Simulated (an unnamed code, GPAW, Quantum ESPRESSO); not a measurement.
# CaS: valence-band photoemission, part 3 of 10

What would valence photoemission of CaS look like, and what sets its shape?

unnamed code, Quantum ESPRESSO 7.5 and GPAW 26.7.0; DFT, PBE, plane-wave PAW, default files, scalar-relativistic (the session's first sound run).

So far. Step 3 (With PBEsol): At this level the gap is 2.23 eV on the path. Step 4 (With LDA): At this level the gap is 2.14 eV on the path.

The database entry behind the starting cell differs from later determinations by our own check (0.1 to 0.3 % short, probably kX units), so it need not match the best structure at ambient conditions.

## (6) Another volume

A changed volume shows how band widths and levels follow the bond length.

The cell differs from the one that the last finished run ended in (a 4.021 → 4.074 Å, b 4.021 → 4.074 Å, c 4.021 → 4.074 Å).

Contents of input.yaml:

```yaml
crystal:
  lattice:
    - [0.0, 2.8804121851, 2.8804121851]
    - [2.8804121851, 0.0, 2.8804121851]
    - [2.8804121851, 2.8804121851, 0.0]
  atoms:
    - { symbol: Ca, position: [0.0, 0.0, 0.0] }
    - { symbol: S, position: [0.5, 0.5, 0.5] }
kpoints:
  mp_grid: { grid: [8, 8, 8] }
  band_path:
    path:
      - [[0.0, 0.0, 0.0], [0.5, 0.0, 0.5], [0.625, 0.25, 0.625]]
      - [[0.375, 0.375, 0.75], [0.0, 0.0, 0.0], [0.5, 0.5, 0.5], [0.5, 0.25, 0.75], [0.5, 0.0, 0.5]]
    npoints: 15
scf:
  occupations: { method: fermi_dirac, width: 0.02 }
  n_extra_bands: 8
hamiltonian:
  xc: pbe
  pseudopotentials: { kind: paw }
output:
  forces: true
  stress: true
  dos:
    projected: true
    de: 0.05
    e_range: [-28, 12]
    nscf_kmesh: { grid: [14, 14, 14] }
  fatbands: true
```

Command:

```
$ dft run input.yaml --threads 4 --pin off --max-ram 12288MiB --backend cpu --events-out ev --progress --plain --runs-dir out
```

Numbers of over 12 decimals in the logs are rounded to 6 here.

Output:

```text
[...]
Crystal: 2 atoms, lattice volume = 47.796 Å³
Basis set: ecut = 420 eV, 941 PW (Γ), exchange–correlation on 60×60×60 points (8 copies of the dense FFT grid, shifted against one another)
Bands: 16, of which v1, the nominal top of the filled ones, is band 8 counted from 1 (7 counted from 0)
Symmetry: 48 space group operations
[...]
k-points: 29 of 512
[...]
SCF iter   1: F=—  HF=-2723.256680 eV  |F-HF|=—  |Δ(HF+E_count)|=         —  Δρ=3.46e-4  dr2=4.03e-5  ethr=1.77e-3  ⟨swp⟩=7.5  Hψ=3073  notcnv=0
[...]
SCF iter   7: F=-2723.256724 eV  HF=-2723.256724 eV  |F-HF|=7.19e-11  |Δ(HF+E_count)|=   4.68e-8  Δρ=6.01e-7  dr2=1.32e-10  ethr=6.25e-10  ⟨swp⟩=7.7  Hψ=2016  notcnv=0
SCF 1 converged in 7 iterations: F = -2723.256724 eV  dr2 = 1.32e-10
[...]
SCF converged after 7 iterations
Free energy (F): -2723.256724 eV
[...]
Internal energy: -2723.256724 eV  (E = F + TS)
E sigma→0 (E₀):  -2723.256724 eV
Fermi energy:    6.836752 eV
[...]
--- Stress (GPa, compression-positive) ---
       -1.386071       0.000000      -0.000000
        0.000000      -1.386071      -0.000000
        0.000000       0.000000      -1.386071
  P = ⅓ Tr σ = -1.3861 GPa (-13.861 kbar)
--- Band table (eV; the first three rows and the last of 29) ---
  k-point 0: bands = [... 4 lower, -5.5900, 5.6193, 5.6193, 5.6193, 9.5615, 9.7838, 9.7838, 9.7838, ... 4 higher]
  k-point 1: bands = [... 4 lower, -5.4918, 4.9814, 5.4109, 5.4109, 9.7394, 10.0007, 10.0007, 10.3532, ... 4 higher]
  k-point 2: bands = [... 4 lower, -5.2430, 3.8627, 4.9963, 4.9963, 9.8674, 10.5510, 10.5510, 11.6630, ... 4 higher]
  k-point 28: bands = [... 4 lower, -4.9036, 3.9041, 3.9041, 4.1422, 10.4026, 10.4026, 11.5020, 11.8896, ... 4 higher]
```

Run time: 1.2 s. Hardware: 4 threads of Intel Xeon Platinum 8375C at 2.90GHz (Ice Lake), shared host; peak memory 0.54 GiB; 4 s of CPU time.

Numbers from this step:

```yaml
free_energy: -2723.2567 eV
fermi_energy: 6.837 eV
pressure: -1.386 GPa
gap_on_the_k_mesh: 2.435 eV
gap_on_the_path: 2.435 eV
least_direct_gap_on_the_path: 3.216 eV
```

Electronic bands along the path, in eV, zero at the valence-band maximum; v1 is the highest filled band, c1 the lowest empty one:

```csv
point,v4,v3,v2,v1,c1,c2,c3,c4
Γ,-11.21,0.00,0.00,0.00,3.94,4.16,4.16,4.16
0.47 of the way,-10.86,-1.78,-0.47,-0.47,3.25,4.94,5.06,5.66
X,-10.62,-2.20,-0.78,-0.78,2.44,5.53,5.85,6.60
0.53 of the way,-10.59,-2.14,-1.18,-0.85,2.87,5.81,6.26,6.51
U,-10.54,-1.97,-1.79,-0.97,3.69,6.18,6.28,6.31
jump to K,-10.54,-1.97,-1.79,-0.97,3.69,6.18,6.28,6.31
0.47 of the way,-10.71,-2.12,-0.93,-0.89,4.67,5.01,5.21,5.91
Γ,-11.21,0.00,0.00,0.00,3.94,4.16,4.16,4.16
0.53 of the way,-10.82,-1.90,-0.68,-0.68,4.29,5.02,5.02,6.18
L,-10.47,-2.97,-1.08,-1.08,5.14,5.94,6.08,6.08
0.53 of the way,-10.50,-2.47,-1.46,-1.11,4.91,5.18,6.34,6.57
W,-10.52,-1.72,-1.72,-1.48,4.78,4.78,5.88,6.27
0.47 of the way,-10.57,-2.07,-1.19,-1.19,3.29,5.73,6.13,6.43
X,-10.62,-2.20,-0.78,-0.78,2.44,5.53,5.85,6.60
```

Of the projections kept (Ca s, S s, S p, not projected), the largest for each band there; the rest of the weight can lie on other orbitals:

```csv
point,v4,v3,v2,v1,c1,c2,c3,c4
Γ,S s 0.64,S p 0.99,S p 0.99,S p 0.99,Ca s 0.64,not projected 1.00,not projected 1.00,not projected 1.00
X,S s 0.94,S p 0.96,S p 0.98,S p 0.98,not projected 1.00,not projected 1.00,Ca s 0.89,not projected 0.99
U,S s 0.98,S p 0.95,S p 0.87,S p 0.95,not projected 0.98,not projected 0.98,not projected 0.81,not projected 1.00
K,S s 0.98,S p 0.95,S p 0.87,S p 0.95,not projected 0.98,not projected 0.98,not projected 0.81,not projected 1.00
Γ,S s 0.64,S p 0.99,S p 0.99,S p 0.99,Ca s 0.64,not projected 1.00,not projected 1.00,not projected 1.00
L,S s 0.98,S p 0.73,S p 0.92,S p 0.92,not projected 1.00,not projected 0.91,not projected 0.99,not projected 0.99
```

The electronic bands as a text plot (rows in eV, shown from -8.0 to 4.7 only):

```
    4.5 |+++++             +    +++++++ +++++++            +
    3.9 |++++             +         ++++++++                +
    3.4 |    ++          +                                   +
    2.9 |      ++++    ++                                     ++
    2.3 |          ++++                                         +
    1.8 |
    1.3 |
    0.7 |
    0.2 |*                            **
   -0.3 |*******                  ***********
   -0.8 |  **   ****************** **     *  *********        ***
   -1.4 |    *          *   **** **        **      ***********
   -1.9 |     ***      *****    *            *          *******
   -2.4 |        ******    *****              *      ***       **
   -3.0 |                                      ******
   -3.5 |
   -4.0 |
   -4.6 |
   -5.1 |
   -5.6 |
   -6.1 |
   -6.7 |
   -7.2 |
   -7.7 |
         Γ           X  U|K            Γ         L        W     X
```

The DOS has structure finer than the step of the table below, so its rows give means over 1 eV, whole bins alone (the curve runs from -21.9 to 8.29 eV). Peaks (eV: height): total -20.3: 34.9, -10.5: 8.50, -1.1: 6.85, 6.5: 6.15; S 3p -2.2: 3.54, -1.1: 6.38; S 3s -10.5: 8.21; Ca 4s -10.6: 0.442, -2.2: 0.409, 6.0: 0.625, 7.7: 0.253; Ca 3d* 6.1: 5.04, 6.5: 5.59, 7.9: 2.06.

* holds the states left over by the projection beside any projected weight of its own. DOS against E, zero at the valence-band maximum; means over each step; values in states/eV/cell:

```csv
E (eV),total,S 3p,S 3s,Ca 4s,Ca 3d*,Ca 4p,Ca 3p
-21,0.0815,6.5e-4,3.8e-4,2.8e-4,0,0,0.0802
-20,5.92,0.0352,0.0123,0.00913,0,0,5.86
-19,0,0,0,0,0,0,0
-18,0,0,0,0,0,0,0
-17,0,0,0,0,0,0,0
-16,0,0,0,0,0,0,0
-15,0,0,0,0,0,0,0
-14,0,0,0,0,0,0,0
-13,0,0,0,0,0,0,0
-12,0,0,0,0,0,0,0
-11,1.60,6.8e-4,1.41,0.169,0.00652,0.0148,0
-10,0.397,8.5e-5,0.384,0.00739,0.00239,0.00372,0
-9,0,0,0,0,0,0,0
-8,0,0,0,0,0,0,0
-7,0,0,0,0,0,0,0
-6,0,0,0,0,0,0,0
-5,0,0,0,0,0,0,0
-4,0,0,0,0,0,0,0
-3,0.327,0.252,0.00277,0.0642,0.00718,9.1e-4,0
-2,1.90,1.62,0.0247,0.180,0.0587,0.0162,0
-1,3.50,3.27,0.00537,0.0211,0.185,0.0174,0
0,0.272,0.261,2.5e-4,4.0e-4,0.00947,0.00116,0
1,0,0,0,0,0,0,0
2,0.00230,1.1e-5,0,0,0.00229,9.1e-8,0
3,0.353,0.00632,9.6e-5,5.6e-4,0.346,4.7e-5,0
4,1.11,0.0221,0.0137,0.0356,1.04,2.3e-4,0
5,2.13,0.0433,0.0452,0.150,1.89,7.9e-4,0
6,4.91,0.125,0.0528,0.441,4.29,0.00158,0
7,2.14,0.0753,0.0167,0.192,1.85,7.5e-4,0
```

The two runs compared:

```csv
quantity,this run,base run,difference
gap on the path (eV),2.4349,2.3518,0.0831
least direct gap on the path (eV),3.2164,3.161,0.0554
gap on the k-mesh (eV),2.4349,2.3518,0.0831
```

One result that differs is the gap on the k-mesh, 2.43 eV against 2.35 eV.

(Continued in part 4 of 10.)

[Logs are printed without paths, hosts, clocks, repeated set-up lines and the standing remarks that a program may print on its own settings, such as how far it seeks lower states.]

[Hosts, paths, dates, database ids (printed as entryN), source tags and the programs' standing remarks are cut or masked in the printed files.]

[Maps of the electrostatic potential energy from the unnamed code leave out the sawtooth potential of an applied field or a dipole correction, so their vacuum need not be flat; work functions include it.]

[Peak lists hold at most the 14 tallest peaks of each spectrum; further lines can be left out.]
